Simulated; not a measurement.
# Mg2Si (Fm-3m): the dielectric response by several routes, part 2 of 2

How strongly does Mg2Si (Fm-3m) screen? Routes: perturbation theory, a sum over states and the RPA step of G0W0.

Linear response on PBE, plane waves, PAW. Known limits of the many-body steps: not at the basis limit; mesh may overstate the screening; coarse k mesh.

So far. Step 2 (Response to a homogeneous field): One over ε∞ averages 0.07, well under the quarter of exact exchange in PBE0, which by this rule of thumb may open the gap too far. Step 3 (Independent-particle spectrum): The sum gives ε∞ = 16.75 without local fields.

## Step 3: Independent-particle spectrum (continued)

Level of this step: independent-particle optics on PBE, plane waves, PAW; PAW set soft_1.

The ε₂, xx=yy=zz has structure finer than the step of the table below, so its rows give means over 1 eV, whole bins alone (the curve runs from 0 to 25 eV). Peaks (eV: height): 2.6: 63.4.

Independent particles, no local fields, Gaussian width 0.2 eV. ε₂, xx=yy=zz against photon energy; means over each step:

| photon energy (eV) | ε₂, xx=yy=zz |
| --- | --- |
| 1 | 2.3e-4 |
| 2 | 16.2 |
| 3 | 38.2 |
| 4 | 10.4 |
| 5 | 4.42 |
| 6 | 2.05 |
| 7 | 1.03 |
| 8 | 0.551 |
| 9 | 0.327 |
| 10 | 0.198 |
| 11 | 0.153 |
| 12 | 0.109 |
| 13 | 0.105 |
| 14 | 0.0775 |
| 15 | 0.0581 |
| 16 | 0.0473 |
| 17 | 0.0417 |
| 18 | 0.0317 |
| 19 | 0.0317 |
| 20 | 0.0230 |
| 21 | 0.0195 |
| 22 | 0.0154 |
| 23 | 0.0137 |
| 24 | 0.0113 |

Independent particles, no local fields, Gaussian width 0.2 eV. Loss function, xx=yy=zz against photon energy; read off at these points:

| photon energy (eV) | loss function, xx=yy=zz |
| --- | --- |
| 1.0 | 0 |
| 2.0 | 0.00447 |
| 3.0 | 0.0255 |
| 4.0 | 0.0410 |
| 5.0 | 0.0576 |
| 6.0 | 0.0768 |
| 7.0 | 0.101 |
| 8.0 | 0.122 |
| 9.0 | 0.184 |
| 10.0 | 0.296 |
| 11.0 | 0.742 |
| 12.0 | 2.46 |
| 12.8 | 9.42 |
| 13.0 | 8.86 |
| 14.0 | 2.89 |
| 15.0 | 0.787 |
| 16.0 | 0.357 |
| 17.0 | 0.220 |
| 18.0 | 0.116 |
| 19.0 | 0.100 |
| 20.0 | 0.0628 |
| 21.0 | 0.0485 |
| 22.0 | 0.0348 |
| 23.0 | 0.0274 |
| 24.0 | 0.0207 |
| 25.0 | 0.0206 |

## Step 4: RPA screening from the G0W0 run

G0W0 replaces the xc potential by the self-energy, built once from these orbitals. Only a window of levels is corrected, while the sums run over the empty bands that the input names. This step takes PAW set soft_1 files.

This step: G0W0 on PBE, plane waves, PAW; PAW set soft_1.

The input, input.yaml:

```yaml
crystal:
  lattice:
    - [0.0, 3.175, 3.175]
    - [3.175, 0.0, 3.175]
    - [3.175, 3.175, 0.0]
  atoms:
    - { symbol: Mg, position: [0.25, 0.25, 0.25] }
    - { symbol: Mg, position: [0.75, 0.75, 0.75] }
    - { symbol: Si, position: [0.0, 0.0, 0.0] }
kpoints:
  mp_grid: { grid: [4, 4, 4] }
hamiltonian:
  xc: pbe
  pseudopotentials: { kind: paw, paw: { folder: soft_1 } }
scf:
  occupations: { method: fixed }
gw:
  n_empty_bands: 411
  ecut_chi: 200.0
  qp_bands: [v2, c2]
  qp_kpoints: band_edges
  screening: { model: contour_deformation }
```

The run is started by

```sh
> dft run input.yaml --threads 3 --pin off --max-ram 92160MiB --backend cuda --events-out ev --progress --plain --runs-dir out --devices 1 --max-vram 13GiB
```

Numbers of over 12 decimals in the logs are rounded to 6 here.

What it wrote:

```text
GPUs: using 1 of 1 available (devices: 1).
[...]
GPU FFT provider: cuFFT
GPU libraries: cuBLAS 13.8.2, cuFFT 12.4.0, cuSOLVER 12.3.4
Crystal: 3 atoms, lattice volume = 64.012 Å³
Basis set: ecut = 420 eV, 1243 PW (Γ)
Bands: 16, of which v1, the nominal top of the filled ones, is band 12 counted from 1 (11 counted from 0)
Symmetry: 48 space group operations
[...]
k-points: 8 of 64
[...]
1    14      8.8918    -5.3999    -4.2269    -9.5774  0.7419     8.8425     8.8425  root
[...]
6    11      3.9486   -12.8670     1.6509   -10.6662  0.7205     3.3928     3.3987  root
     6    12      3.9486   -12.8670     1.6509   -10.6662  0.7205     3.3928     3.3987  root
     6    13      6.0763    -4.7740    -3.4835    -8.0995  0.7638     5.9185     5.9183  root
     6    14      6.2799    -6.2914    -3.5694    -9.8326  0.7575     6.2518     6.2518  root
[key lines of the parts left out:]
SCF converged after 6 iterations
Free energy (F): -4483.732610 eV
Fermi energy:    5.902949 eV
```

Elapsed: 15 s, on 1 × NVIDIA H100 80GB HBM3 (shared by 6 runs) with 3 threads of AMD EPYC 7R13 (Zen 3), shared host; peak memory 1.3 GiB.

Numbers from this step:

| Property | Result |
| --- | --- |
| bands summed | 423 |
| RPA ε∞ on this mesh (eigenvalues) | 28.22, 28.22, 28.22 |
| plane waves in the screening matrix | 411 |
| G0W0 gap on the mesh | 0.5474 eV |
| k of the valence top | 0, 0, 0 |
| k of the conduction bottom | 0, -0.5, -0.5 |
| starting gap on the mesh | 0.1733 eV |
| least direct G0W0 gap on the computed points | 2.368 eV |

The gap on the mesh goes from 0.17 eV to 0.55 eV, a correction of +0.37 eV. Between the two edge states, bare exchange in place of the xc potential would open the gap by 4.59 eV, and correlation takes back 4.22 eV.

Mean over the mesh in bins of 0.25 1/Å. Table of static inverse dielectric function, diagonal by length of q+G:

| length of q+G (Å⁻¹) | static inverse dielectric function, diagonal |
| --- | --- |
| 0.46 | 0.153 |
| 0.79 | 0.243 |
| 1.08 | 0.322 |
| 1.25 | 0.391 |
| 1.51 | 0.464 |
| 1.77 | 0.553 |
| 1.99 | 0.616 |
| 2.25 | 0.680 |
| 2.51 | 0.738 |
| 2.75 | 0.785 |
| 2.99 | 0.826 |
| 3.25 | 0.867 |
| 3.51 | 0.899 |
| 3.75 | 0.920 |
| 4.01 | 0.938 |
| 4.26 | 0.950 |
| 4.51 | 0.960 |
| 4.75 | 0.967 |
| 5.00 | 0.973 |
| 5.27 | 0.978 |
| 5.51 | 0.981 |
| 5.76 | 0.984 |
| 6.02 | 0.987 |
| 6.27 | 0.989 |
| 6.51 | 0.991 |
| 6.75 | 0.992 |
| 7.00 | 0.994 |
| 7.18 | 0.995 |

## Step 5: The values together

Times are wall times on 1 × NVIDIA H100 80GB HBM3 (shared by 6 runs) with 3 threads of AMD EPYC 7R13 (Zen 3), shared host, good to a factor of about two.

| method | mesh | ε∞, low | middle | high | mean | time |
| --- | --- | --- | --- | --- | --- | --- |
| perturbation theory (local fields and xc kernel) | 6×6×6 (response on 512 points) | 15.33 | 15.33 | 15.33 | 15.33 | 22 s |
| sum over states (no local fields) | 6×6×6 | 16.75 | 16.75 | 16.75 | 16.75 | 9.3 s |
| RPA with local fields, on the GW mesh | 4×4×4 | 28.22 | 28.22 | 28.22 | 28.22 | 15 s |

## Step 6: What came out

```
perturbation theory (local fields and xc kernel) : 15.33, 15.33, 15.33
sum over states (no local fields)                : 16.75, 16.75, 16.75
RPA with local fields, on the GW mesh            : 28.22, 28.22, 28.22
```

What this shows: Mean Born effective charge: Mg1 1.85, Si3 -3.70 e. The ε₂, xx=yy=zz has its highest peak at 2.6 eV. The loss function, xx=yy=zz has its highest peak at 12.8 eV. The sum without local fields gives 16.75 in the mean against 15.33 by perturbation theory; local fields lower ε∞ and the xc kernel gives part of it back, though the sum also carries the error of its own mesh. The RPA values on the 4×4×4 mesh average 1.84 times those of perturbation theory (means 28.22 and 15.33). Without the xc kernel RPA should lie a little lower; it lies higher here. Perturbation theory sums its response on a denser mesh of its own, so the coarser sum of the GW run is the likely cause. PBE usually puts the gap too low, which tends to raise ε∞. Ions are clamped, so the lattice part of the static constant is not in these numbers.

[Paths, hosts, dates, memory and timing lines, banners, echoed tables and standing remarks are left out of the program output.]

[Logs are printed without paths, hosts, clocks, repeated set-up lines and the standing remarks that a program may print on its own settings, such as how far it seeks lower states.]

[Runs of the session that timed out or met a known fault of the program may be left out.]

[Cells called generated may have been cut or substituted from an entry of the Crystallography Open Database or the Materials Project.]

[Hosts, paths, dates, database ids (printed as entryN), source tags and the programs' standing remarks are cut or masked in the printed files.]
